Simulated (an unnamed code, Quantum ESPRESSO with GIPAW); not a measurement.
**LaF3: NMR parameters from first principles**

Wanted: NMR shieldings and quadrupolar couplings for each site of LaF3.

Main program and level: Quantum ESPRESSO with GIPAW 8.0dev (patched build); DFT, PBE, plane-wave PAW (pslibrary 1.0.0 recipes), scalar-relativistic, GIPAW; a patched development version of the program.

### 1. Starting point

The structure is tetragonal, space group I4/mmm (No. 139). Conventional cell: a = 3.769 Å, b = 3.769 Å, c = 6.576 Å, α = 90.00°, β = 90.00°, γ = 90.00°. La has 12 F at 2.50 to 2.67 Å nearest. F has 8 F at 2.50 Å and 4 La at 2.67 Å nearest. Nearest to F lie 4 La at 2.50 Å and 4 F at 2.50 Å. Farther neighbours and most contacts between anions are not listed.

The cell is an entry of the Crystallography Open Database; it need not be the form that is stable at ambient conditions. A first single point, before any relaxation, gave a pressure of 11.2 GPa: the cell is smaller than this functional's rest cell, or its bonds as refined are short, so it may be a high-pressure form.

A relaxation of the atoms beforehand (unnamed code) moved none by more than 0.003 Å.

### 2. The SCF step

First the ground state. The response equations take the occupied wavefunctions as exact, so conv_thr is set much tighter than for an energy. No empty states are asked for: the response is solved without them. The mesh has a spacing of 0.40 Å⁻¹ at most. The PAW files were made with ld1.x from the pslibrary 1.0.0 recipes, with GIPAW reconstruction switched on.

scf.in reads:

```
&control
  calculation = 'scf'
  prefix = 'x'
  outdir = './tmp/'
  pseudo_dir = './'
/
&system
  ibrav = 0
  nat = 4
  ntyp = 2
  ecutwfc = 85
  ecutrho = 540
  nbnd = 16
/
&electrons
  conv_thr = 1.0d-10
  mixing_beta = 0.7
  electron_maxstep = 100
/
ATOMIC_SPECIES
  La 138.905 La.pbe-spfn-kjpaw_psl.1.0.0-gipaw.UPF
  F 18.998 F.pbe-n-kjpaw_psl.1.0.0-gipaw.UPF
CELL_PARAMETERS angstrom
  -1.88450000 1.88450000 3.28800000
  1.88450000 -1.88450000 3.28800000
  1.88450000 1.88450000 -3.28800000
ATOMIC_POSITIONS crystal
  La 0.00000000 0.00000000 0.00000000
  F 0.50000000 0.50000000 0.00000000
  F 0.75000000 0.25000000 0.50000000
  F 0.25000000 0.75000000 0.50000000
K_POINTS automatic
  6 6 6 0 0 0
```

The run is started by

```console
$ mpirun -np 2 pw.x -nk 2 -in scf.in > scf.out
```

The program printed:

```text
using ibrav=0 with symmetry is DISCOURAGED, use correct ibrav instead

     bravais-lattice index     =            0
     lattice parameter (alat)  =       7.9982  a.u.
     unit-cell volume          =     315.1960 (a.u.)^3
     number of atoms/cell      =            4
     number of atomic types    =            2
     number of electrons       =        32.00
     number of Kohn-Sham states=           16
     kinetic-energy cutoff     =      85.0000  Ry
     charge density cutoff     =     540.0000  Ry
     scf convergence threshold =      1.0E-10
     mixing beta               =       0.7000
     number of iterations used =            8  plain     mixing
     Exchange-correlation= SLA-PW-PBX-PBC
                           (   1   4   3   4   0   0   0)
[...]
La               11.00   138.90500     La( 1.00)
     F                 7.00    18.99800     F ( 1.00)

     16 Sym. Ops., with inversion, found
[...]
number of k points=    30
[...]
Dense  grid:    66857 G-vectors     FFT dimensions: (  60,  60,  60)

     Smooth grid:    33413 G-vectors     FFT dimensions: (  48,  48,  48)

     Check: negative core charge=   -0.000002

     Initial potential from superposition of free atoms

     starting charge      31.9702, renormalised to      32.0000
     Starting wfcs are   32 randomized atomic wfcs

     Self-consistent Calculation

     iteration #  1     ecut=    85.00 Ry     beta= 0.70
     Davidson diagonalization with overlap
     ethr =  1.00E-02,  avg # of iterations =  1.0

     total energy              =    -636.78344702 Ry
     estimated scf accuracy    <       0.47456633 Ry

     iteration #  2     ecut=    85.00 Ry     beta= 0.70
     Davidson diagonalization with overlap
     ethr =  1.48E-03,  avg # of iterations =  3.4

     total energy              =    -636.91788785 Ry
     estimated scf accuracy    <       0.48563141 Ry

     iteration #  3     ecut=    85.00 Ry     beta= 0.70
     Davidson diagonalization with overlap
     ethr =  1.48E-03,  avg # of iterations =  2.3

     total energy              =    -637.00547385 Ry
     estimated scf accuracy    <       0.00447132 Ry

[...]
total energy              =    -637.01079138 Ry
[...]
iteration # 14     ecut=    85.00 Ry     beta= 0.70
     Davidson diagonalization with overlap
     ethr =  3.53E-12,  avg # of iterations =  5.2

     total energy              =    -637.01079138 Ry
     estimated scf accuracy    <          2.2E-09 Ry

     iteration # 15     ecut=    85.00 Ry     beta= 0.70
     Davidson diagonalization with overlap
     ethr =  3.53E-12,  avg # of iterations =  3.1

     End of self-consistent calculation
     [one-electron energies left out]

!    total energy              =    -637.01079138 Ry
     total all-electron energy =    -17586.951824 Ry
     estimated scf accuracy    <          4.4E-11 Ry

     The total energy is the sum of the following terms:
     one-electron contribution =     -35.28595637 Ry
     hartree contribution      =      44.03854090 Ry
     xc contribution           =    -102.02323771 Ry
     ewald contribution        =    -176.53448992 Ry
     one-center paw contrib.   =    -367.20564827 Ry

     convergence has been achieved in  15 iterations
[...]
JOB DONE.
```

Hardware: 2 MPI ranks of AMD EPYC 9R45, shared host.

It converged in 15 cycles to an estimated accuracy of 4e-11 Ry, on 30 irreducible k-points.

### 3. Magnetic response

The job finds the current that a weak uniform field induces (applied as a long wave, q_gipaw) and the field that this current makes at each nucleus. On atoms with p or d valence electrons much of the paramagnetic part arises close to the nucleus, where the PAW partial waves rebuild the true states. pawproj makes the reconstruction use the PAW data sets' own projectors.

nmr.in reads:

```
&inputgipaw
  job = 'nmr'
  prefix = 'x'
  tmp_dir = './tmp/'
  restart_mode = 'from_scratch'
  verbosity = 'low'
  q_gipaw = 0.01
  spline_ps = .true.
  conv_threshold = 1.0d-14
  use_nmr_macroscopic_shape = .true.
  pawproj(1) = .true.
  pawproj(2) = .true.
/
```

The run is started by

```console
$ mpirun -np 2 gipaw.x -nk 2 -in nmr.in > nmr.out
```

The program printed:

```text
[banner, memory and clock lines left out]
[a note of our patched build left out]

     Parallelizing q-star over 1 images

     IMPORTANT: XC functional enforced from input :
     Exchange-correlation= PBE
                           (   1   4   3   4   0   0   0)
     Any further DFT definition will be discarded
     Please, verify this is what you really want

     Check: negative core charge=   -0.000002
[...]
projs nearly linearly dependent: l=0  n1,n2= 1, 2  s=  0.99388550
[...]
alpha_pv=     58.8851 eV

     spline_ps is .false., expect some extrapolation errors

     q-space interpolation up to   102.00 Rydberg

     GIPAW job: nmr
     NMR macroscopic correction: yes
             0.6667          0.0000          0.0000
             0.0000          0.6667          0.0000
             0.0000          0.0000          0.6667
[...]
Computing the magnetic susceptibility     isolve=0    ethr=  0.1000E-13
     Starting from scratch
     k-point #    1 of    15      pool #  1
[...]
End of magnetic susceptibility calculation

     f-sum rule (1st term):
           -30.2932         -0.0000         -0.0000
            -0.0000        -30.2932         -0.0000
            -0.0000         -0.0000        -30.2887

     f-sum rule (2nd term):
            -1.0686          0.0000          0.0000
             0.0000         -1.0686          0.0000
             0.0000          0.0000         -1.0732

     f-sum rule (should be   -31.3618):
           -31.3618         -0.0000         -0.0000
            -0.0000        -31.3618         -0.0000
            -0.0000         -0.0000        -31.3619

[... susceptibilities left out ...]
     Contributions to the NMR chemical shifts: -------------------------------

     Macroscopic shape contribution in ppm:                    7.42
             7.3804         -0.0000         -0.0000
            -0.0000          7.3804         -0.0000
            -0.0000         -0.0000          7.4979

     Core contribution in ppm:

     Atom  1  La  pos: (  0.000000  0.000000  0.000000)  core sigma:        6275.62
     Atom  2  F   pos: (  0.000000  0.000000  0.776855)  core sigma:         306.42
     Atom  3  F   pos: (  0.000000  0.445250  0.388428)  core sigma:         306.42
     Atom  4  F   pos: (  0.445250  0.000000  0.388428)  core sigma:         306.42

     Bare contribution in ppm:

     Atom  1  La  pos: (  0.000000  0.000000  0.000000)  bare sigma:          43.96
[...]
Atom  2  F   pos: (  0.000000  0.000000  0.776855)  bare sigma:          48.30
[...]
Atom  3  F   pos: (  0.000000  0.445250  0.388428)  bare sigma:          41.62
[...]
Atom  4  F   pos: (  0.445250  0.000000  0.388428)  bare sigma:          41.62
[...]
Diamagnetic contribution in ppm:

     Atom  1  La  pos: (  0.000000  0.000000  0.000000)  dia sigma:         -32.31
[...]
Atom  2  F   pos: (  0.000000  0.000000  0.776855)  dia sigma:          43.02
[...]
Atom  3  F   pos: (  0.000000  0.445250  0.388428)  dia sigma:          43.16
[...]
Atom  4  F   pos: (  0.445250  0.000000  0.388428)  dia sigma:          43.16
[...]
Paramagnetic contribution in ppm:

     Atom  1  La  pos: (  0.000000  0.000000  0.000000)  para sigma:       -4048.83
[...]
Atom  2  F   pos: (  0.000000  0.000000  0.776855)  para sigma:           4.90
[...]
Atom  3  F   pos: (  0.000000  0.445250  0.388428)  para sigma:         -25.55
[...]
Atom  4  F   pos: (  0.445250  0.000000  0.388428)  para sigma:         -25.55
[...]
Paramagnetic US occ-occ contribution in ppm:

     Atom  1  La  pos: (  0.000000  0.000000  0.000000)  para_oo sigma:         -14.23
[...]
Atom  2  F   pos: (  0.000000  0.000000  0.776855)  para_oo sigma:          -0.36
[...]
Atom  3  F   pos: (  0.000000  0.445250  0.388428)  para_oo sigma:          -0.24
[...]
Atom  4  F   pos: (  0.445250  0.000000  0.388428)  para_oo sigma:          -0.24
[...]
Paramagnetic US L_R Q_R contribution in ppm:

     Atom  1  La  pos: (  0.000000  0.000000  0.000000)  para_lq sigma:        2381.87
[...]
Atom  2  F   pos: (  0.000000  0.000000  0.776855)  para_lq sigma:        -321.53
[...]
Atom  3  F   pos: (  0.000000  0.445250  0.388428)  para_lq sigma:        -318.22
[...]
Atom  4  F   pos: (  0.445250  0.000000  0.388428)  para_lq sigma:        -318.22
[...]
Total NMR chemical shifts in ppm: ---------------------------------------
     (adopting the Simpson convention for anisotropy and asymmetry)-----------

     Atom  1  La  pos: (  0.000000  0.000000  0.000000)  Total sigma:        4613.50
          4602.1000         -0.0000          0.0000
            -0.0000       4602.1000         -0.0000
            -0.0000          0.0000       4636.2856

     La      1    anisotropy:     34.19    eta:    0.0000
[...]
Atom  2  F   pos: (  0.000000  0.000000  0.776855)  Total sigma:          88.17
           129.0957         -0.0000         -0.0000
             0.0000        129.0957          0.0000
             0.0000          0.0000          6.3260

     F       2    anisotropy:   -122.77    eta:    0.0000
[...]
Atom  3  F   pos: (  0.000000  0.445250  0.388428)  Total sigma:          54.60
            16.1819          0.0000          0.0000
            -0.0000         16.1819         -0.0000
            -0.0000         -0.0000        131.4471

     F       3    anisotropy:    115.27    eta:    0.0000
[...]
Atom  4  F   pos: (  0.445250  0.000000  0.388428)  Total sigma:          54.60
[... its tensor is left out ...]
```

The f-sum rule is met to 1.0e-4 of 31.4 (3.2e-4 %). Converged shieldings require that this miss be small, but a small miss does not prove them.

From the symmetric part of each tensor, with principal values σ11 ≤ σ22 ≤ σ33: σ_iso is their mean, the span is σ33 − σ11 and the skew 3(σ_iso − σ22)/span. (gipaw.x prints an anisotropy in another convention.)

```
site  atom no.  atoms in cell  σ_iso (ppm)  span (ppm)   skew
  La         1              1         4606          34   1.00
F(1)         2              1         80.8       122.9  -1.00
F(2)         3              2         47.2       115.1   1.00
```

The printed totals hold a macroscopic shape term of 7.4 ppm, which is taken off the shieldings here and below (some reference lines add a sphere's term back, as they say). It is the term of a spherical sample, from the valence susceptibility, a rough estimate, since the susceptibility converges slowly and lacks part of the PAW terms. Differences within the crystal don't depend on it, but shieldings of different compounds can't be compared to better than a few ppm without it.

An axis of order three or more runs through La, F(1) and F(2), so two principal values coincide and the skew is ±1. In this run the largest span is that of F(1) (site symmetry 4/mmm), with principal values -1.2, 121.7 and 121.7 ppm.

How the isotropic values are made up (ppm). The core part is that of the free atom's core; bare is the current of the smooth valence states; the last two are what the PAW spheres add to the diamagnetic and the paramagnetic current:

```
site    core  bare  reconstruction, dia  reconstruction, para
  La  6275.6  44.0                -32.3               -1681.2
F(1)   306.4  48.3                 43.0                -317.0
F(2)   306.4  41.6                 43.2                -344.0
```

### 4. Electric field gradients

139La has a quadrupole moment, which couples to the field gradient and broadens the lines. The gradient is a property of the ground-state density and needs no response; it is taken from a second code that counts the whole PAW charge. C_Q = eQV_zz/h, with Q = 0.206 barn for 139La.

This step: DFT, PBE, plane-wave PAW, default files (PAW set soft_2), scalar-relativistic, field gradients (unnamed code), on the same atoms.

input.yaml reads:

```yaml
crystal:
  lattice:
    - [-1.8845, 1.8845, 3.288]
    - [1.8845, -1.8845, 3.288]
    - [1.8845, 1.8845, -3.288]
  atoms:
    - { symbol: La, position: [0.0, 0.0, 0.0] }
    - { symbol: F, position: [0.5, 0.5, 0.0] }
    - { symbol: F, position: [0.75, 0.25, 0.5] }
    - { symbol: F, position: [0.25, 0.75, 0.5] }
kpoints:
  mp_grid: { grid: [6, 6, 6] }
scf:
  occupations: { method: fixed }
hamiltonian:
  xc: pbe
output:
  forces: false
  stress: false
  efg: { quadrupole_moments_barn: { La: 0.206 } }
```

The run is started by

```console
$ dft run input.yaml --threads 2 --pin off --max-ram 4096MiB --backend cpu --events-out ev --progress --plain --runs-dir out
```

The program printed:

```text
[... set-up, SCF cycles and energies left out ...]
--- PAW observables at the nuclei: V_zz in 10²¹ V/m², potentials from the cell's mean, atoms counted from 1 ---
  atom   1  La V_zz =    -3.150186   η = 0.0000   by run symmetry: allowed   C_q = -15.6913 MHz
  atom   2  F  V_zz =    -6.701233   η = 0.0000   by run symmetry: allowed
  atom   3  F  V_zz =    +2.491304   η = 0.0000   by run symmetry: allowed
  atom   4  F  V_zz =    +2.491304   η = 0.0000   by run symmetry: allowed
[the lines on potentials at the nuclei are left out]
```

The job ended after 0.76 s (2 threads; peak memory 0.43 GiB; 1 s of CPU time).

gipaw.x (job efg) gives them too; on PAW files it lacks the augmentation charge of neighbouring atoms. V_zz in 10²¹ V/m²:

```
site  unnamed  gipaw.x  η_Q, first  η_Q, second
  La  -3.150   -3.044        0.00         0.00
F(1)  -6.701   -6.250        0.00         0.00
F(2)   2.491    2.235        0.00         0.00
```

Among gradients over 0.05 the ratio is farthest from one on F(2), by 10 %; the first column is used below.

Among nuclei of half-integer spin the second-order effect is largest for 139La on La (spin 7/2, C_Q -15.69 MHz): at 9.4 T it moves the centre of gravity of the MAS line by -193 ppm from δ_iso, and by a quarter of that at twice the field, by δ_Q = −(3/40)(C_Q/ν0)²(1 + η²/3)[I(I+1) − 3/4]/[I²(2I−1)²] × 10⁶ ppm with ν0 = 57.0 MHz.

### 5. From shieldings to shifts

Covalently bonded atoms count as neighbours within 1.18 times the sum of their radii. Otherwise a cation's neighbours lie within 1.2 times its shortest bond (1.3 for large cations, each anion's radius taken off where they differ), and an anion's are the cations that count it.

```
site  atom no.  atoms in cell  surroundings     bonds (Å)  σ_iso (ppm)  C_Q (MHz)   η_Q
  La         1              1         LaF12  2.50 to 2.67         4606     -15.69  0.00
F(1)         2              1  bound to La4         2.665         80.8          -     -
F(2)         3              2  bound to La4         2.501         47.2          -     -
```

The 2 F sites spread over 33.6 ppm in shielding, from F(2) (least shielded) to F(1).

(Continued in part 2 of 2.)

[Banner, clock, file and message-heading lines were taken out of the pw.x and gipaw.x logs.]

[Logs are printed without paths, hosts, clocks, repeated set-up lines and the standing remarks that a program may print on its own settings, such as how far it seeks lower states.]

[Hosts, paths, dates, database ids (printed as entryN), source tags and the programs' standing remarks are cut or masked in the printed files.]

[Where no reference line passes its bar on scatter, no shift is given, so a measured shift of this compound may stand uncompared.]
